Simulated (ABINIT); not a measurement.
# Quasiparticle gap of AlP (P6_3mc) in ABINIT, part 3 of 3

Aim: the G0W0 gap of AlP (P6_3mc) on LDA, step by step.

ABINIT 10.8.3; LDA and many-body steps on it, plane waves. Known limits of the many-body steps: not at the basis limit; coarse k mesh.

So far. Step 4 (Empty states on the mesh, 3×3×2 mesh, 63 bands): On this mesh the gap is 2.102 eV. The earlier step found 1.808 eV, so this mesh misses an edge. Step 5 (Screening, 3×3×2 mesh, 55 bands, screening to 87.1 eV): Local fields lower ε∞ by 13 %. On a Γ-centred mesh this coarse the value itself is usually too large, while a short band sum pulls it down.

## 6. Self-energy, 3×3×2 mesh, 55 bands, screening to 87.1 eV

The self-energy is evaluated for the states that the input lists, and the levels follow from it, in one-shot runs by the linearised quasiparticle equation.

This step: G0W0 on LDA, plane waves, norm-conserving pseudopotentials.

The input, run.abi:

```
acell 3*1.0 Angstrom
rprim 
  3.863482788917 0.000000000021 0.000000000000
  -1.931741394477 3.345874242275 0.000000000000
  0.000000000000 0.000000000000 6.341443150000
ntypat 2
znucl 13 15
natom 4
typat 1 1 2 2
xred 
  0.333333333333 0.666666666667 0.000069000000
  0.666666666667 0.333333333333 0.500069000000
  0.333333333333 0.666666666667 0.374931000000
  0.666666666667 0.333333333333 0.874931000000
pp_dirpath "pseudos"
pseudos "Al.upf, P.upf"
ecut 18
ngkpt 3 3 2
nshiftk 1
shiftk 0 0 0
kptopt 1
chksymbreak 0
istwfk *1
occopt 1
irdwfk 1
optdriver 4
nband 55
gwcalctyp 0
ecutsigx 18
symsigma 1
nkptgw 2
kptgw 
  0.0000000000 0.0000000000 0.0000000000
  0.3333333333 0.3333333333 0.0000000000
bdgw 
  7 10
  6 11
ecuteps 3.2
irdscr 1
ppmodel 1
indata_prefix "in"
outdata_prefix "out"
tmpdata_prefix "tmp"
```

Launch:

```bash
OMP_NUM_THREADS=1 mpirun -n 4 abinit run.abi > log
```

Numbers of over 12 decimals in the logs are rounded to 6 here.

Output:

```text
.Version 10.8.3 of ABINIT. v10.8.2 released Aug 2026.

 Symmetries : space group P6_3 m c (#186); Bravais hP (primitive hexag.)
[... echo of the input left out ...]
== DATASET  1 ==================================================================
-   mpi_nproc: 4, omp_nthreads: 1 (-1 if OMP is not activated)

--- !DatasetInfo
iteration_state: {dtset: 1, }
dimensions: {natom: 4, nkpt: 6, mband: 55, nsppol: 1, nspinor: 1, nspden: 1, mpw: 2040, }
cutoff_energies: {ecut:  18.0, pawecutdg:  -1.0, }
electrons: {nelect:   1.60000000E+01, charge:   0.00000000E+00, occopt:   1.00000000E+00, tsmear:   1.00000000E-02, }

 SIGMA: Calculation of the GW corrections

 Based on a program developped by R.W. Godby, V. Olevano, G. Onida, and L. Reining.
 Incorporated in ABINIT by V. Olevano, G.-M. Rignanese, and M. Torrent.
.Using double precision arithmetic ; gwpc =  8

[... cell and pseudopotentials left out ...]
--------------------------------------------------------------------------------

 ==== K-mesh for the wavefunctions ====
 Number of points in the irreducible wedge :     6
[... list of points left out ...]
 Together with 12 symmetry operations and time-reversal symmetry
 yields    18 points in the full Brillouin Zone.

 ==== Q-mesh for screening function ====
 Number of points in the irreducible wedge :     6
[... list of points left out ...]
 Together with 12 symmetry operations and time-reversal symmetry
 yields    18 points in the full Brillouin Zone.

 vcoul_init : cutoff-mode = AUXILIARY_FUNCTION
 q-points for optical limit:   1
     1)      0.000010    0.000020    0.000030
 setmesh: FFT mesh size selected  =    27x   27x   48
          total number of points  =        34992

 Number of electrons calculated from density =   16.0000; Expected =   16.0000
 average of density, n =  0.028923
 r_s =    2.0209
 omega_plasma =   16.4051 [eV]

 === KS Band Gaps ===
  >>>> For spin  1
   Minimum direct gap =   2.2566 [eV], located at k-point      :   0.0000  0.0000  0.0000
   Fundamental gap    =   2.1020 [eV], Top of valence bands at :   0.0000  0.0000  0.0000
                                       Bottom of conduction at :   0.3333  0.3333  0.0000
 SIGMA fundamental parameters:
 PLASMON POLE MODEL  1
 number of plane-waves for SigmaX                 1985
 number of plane-waves for SigmaC and W            135
 number of plane-waves for wavefunctions          1985
 number of bands                                    55
 number of independent spin polarizations            1
 number of spinorial components                      1
 number of k-points in IBZ                           6
 number of q-points in IBZ                           6
 number of symmetry operations                      12
 number of k-points in BZ                           18
 number of q-points in BZ                           18
 number of frequencies for dSigma/dE                 9
 frequency step for dSigma/dE [eV]                0.25
 number of omega for Sigma on real axis              0
 max omega for Sigma on real axis  [eV]           0.00
 zcut for avoiding poles [eV]                     0.10

 EPSILON^-1 parameters (SCR file):
 dimension of the eps^-1 matrix on file            135
 dimension of the eps^-1 matrix used               135
 number of plane-waves for wavefunctions          1985
 number of bands                                    55
 number of q-points in IBZ                           6
 number of frequencies                               2
 number of real frequencies                          1
 number of imag frequencies                          1

 matrix elements of self-energy operator (all in [eV])

 Perturbative Calculation

--- !SelfEnergy_ee
iteration_state: {dtset: 1, }
kpoint     : [   0.000,    0.000,    0.000, ]
spin       : 1
KS_gap     :    2.257
QP_gap     :    3.154
Delta_QP_KS:    0.897
data: !SigmaeeData |
     Band     E0 <VxcDFT>   SigX SigC(E0)      Z dSigC/dE  Sig(E)    E-E0       E
        7   4.125 -11.863 -14.118   2.024   0.772  -0.296 -12.041  -0.178   3.947
        8   4.125 -11.863 -14.118   2.024   0.772  -0.296 -12.041  -0.178   3.947
        9   6.382  -9.607  -5.102  -3.593   0.788  -0.269  -8.888   0.719   7.101
       10   7.173 -10.176  -5.506  -3.753   0.785  -0.274  -9.456   0.720   7.893

--- !SelfEnergy_ee
iteration_state: {dtset: 1, }
kpoint     : [   0.333,    0.333,    0.000, ]
spin       : 1
KS_gap     :    4.560
QP_gap     :    5.433
Delta_QP_KS:    0.874
data: !SigmaeeData |
     Band     E0 <VxcDFT>   SigX SigC(E0)      Z dSigC/dE  Sig(E)    E-E0       E
        6   1.501 -10.566 -13.352   2.442   0.761  -0.313 -10.828  -0.263   1.238
        7   1.501 -10.566 -13.352   2.442   0.761  -0.313 -10.828  -0.263   1.238
        8   1.667 -10.640 -13.428   2.388   0.762  -0.313 -10.945  -0.305   1.362
        9   6.227  -8.291  -4.201  -3.380   0.800  -0.250  -7.722   0.568   6.796
       10  10.133 -10.702  -5.455  -4.168   0.767  -0.304  -9.874   0.828  10.961
       11  10.133 -10.702  -5.455  -4.168   0.767  -0.304  -9.874   0.828  10.961

== END DATASET(S) ==============================================================
================================================================================

 -outvars: echo values of variables after computation  --------
           etotal      0.0000000000E+00
            nband          55
             nkpt           6
          spgroup         186
 [... the other variables as echoed above ...]

 Calculation completed.
```

It took 4.2 s on 4 MPI ranks of Intel Xeon Platinum 8259CL at 2.50GHz (Skylake/Cascade Lake), shared host; peak memory 0.37 GiB; 16 s of CPU time.

This step gave:

| Property | Result |
| --- | --- |
| G0W0 gap on the points computed | 2.849 eV |
| starting gap on the mesh | 2.102 eV |
| k of the valence top | 0, 0, 0 |
| k of the conduction bottom | 0.3333, 0.3333, 0 |
| Z at the valence top | 0.772 |
| Z at the conduction bottom | 0.8 |
| least direct G0W0 gap on the computed points | 3.154 eV |

The gap on the mesh goes from 2.10 eV to 2.85 eV, a correction of +0.75 eV. The start differs from the 1.81 eV found before because the two sample other k points.

Limits: finite bands, cutoff and mesh; coarse k mesh. v1 is the top filled band, c1 the lowest empty one. The levels before and after the correction (eV, zero at the valence-band top of each column):

|  | conduction bottom | valence top |
| --- | --- | --- |
| Kohn-Sham | 2.10 | 0.00 |
| G0W0 | 2.85 | 0.00 |

|  | level | energy (eV) |
| --- | --- | --- |
| Kohn-Sham | Γ v2-v1 | 0.000 |
| Kohn-Sham | Γ c1 | 2.257 |
| Kohn-Sham | Γ c2 | 3.048 |
| Kohn-Sham | (0.333 0.333 0) v3-v2 | -2.624 |
| Kohn-Sham | (0.333 0.333 0) v1 | -2.458 |
| Kohn-Sham | (0.333 0.333 0) c1 | 2.102 |
| Kohn-Sham | (0.333 0.333 0) c2-c3 | 6.008 |
| G0W0 | Γ v2-v1 | 0.000 |
| G0W0 | Γ c1 | 3.154 |
| G0W0 | Γ c2 | 3.946 |
| G0W0 | (0.333 0.333 0) v3-v2 | -2.709 |
| G0W0 | (0.333 0.333 0) v1 | -2.585 |
| G0W0 | (0.333 0.333 0) c1 | 2.849 |
| G0W0 | (0.333 0.333 0) c2-c3 | 7.014 |

## 7. Where the time went

Times are wall times on 4 MPI ranks of Intel Xeon Platinum 8259CL at 2.50GHz (Skylake/Cascade Lake), shared host, good to a factor of about two.

| step | time | share | memory (GiB) |
| --- | --- | --- | --- |
| ground state | 11 s | 20 % | 0.33 |
| bands along the symmetry lines | 19 s | 33 % | 0.33 |
| empty states on the mesh | 18 s | 31 % | 1.2 |
| screening | 5.3 s | 9 % | 0.37 |
| self-energy | 4.2 s | 7 % | 0.37 |

## 8. Results

| Quantity | Value |
| --- | --- |
| LDA gap | 1.81 eV, indirect |
| G0W0 gap on the mesh | 2.85 eV |
| G0W0 gap over the zone (rigid shift) | 2.55 eV |
| GW settings | 3×3×2 mesh, 55 bands, screening to 87.1 eV, Godby-Needs plasmon pole |
| known limits | not at the basis limit; coarse k mesh |

G0W0 moves the gap on the mesh from 2.10 eV to 2.85 eV (+0.75 eV), with Z of 0.77 and 0.80 at the edges. The mesh misses the band edges by 0.29 eV in all; a rigid shift gives 2.55 eV for the zone. Local fields lower the RPA ε∞ on this mesh from 13.58 to 11.86; a Γ-centred mesh this coarse tends to raise both, most where the direct gap is narrow, while a short band sum lowers them. Only 2 of the mesh's irreducible points were corrected, so a valley elsewhere could overtake. Bands and cutoff are finite, so the gap is not at the basis limit. The miss can reach some tenths of an eV and take either sign; the mesh is an error of its own. In the G0W0 run levels were corrected at 2 k points alone, so a gap called «on the mesh» is the least over those, and an edge elsewhere would be missed. A denser mesh or path gives a starting gap of 1.81 eV: the GW mesh misses a band edge, so its gaps are not the fundamental one. The 3×3×2 mesh is coarse for this cell, which bears on the long-range parts of exchange and screening.

[Paths, hosts, dates, memory and timing lines, banners, echoed tables and standing remarks are left out of the program output.]

[Logs are printed without paths, hosts, clocks, repeated set-up lines and the standing remarks that a program may print on its own settings, such as how far it seeks lower states.]

[Runs of the session that timed out or met a known fault of the program may be left out.]

[Hosts, paths, dates, database ids (printed as entryN), source tags and the programs' standing remarks are cut or masked in the printed files.]

[G0W0 gaps are taken among the corrected bands and points alone; a level outside them can change the order at an edge.]

[Where the unnamed code stands beside ABINIT at settings called matched, ABINIT's density can come from a denser mesh and the files from another edition; pairs whose starting gaps differed by over 0.03 eV were left out, so agreement reads better than it is.]
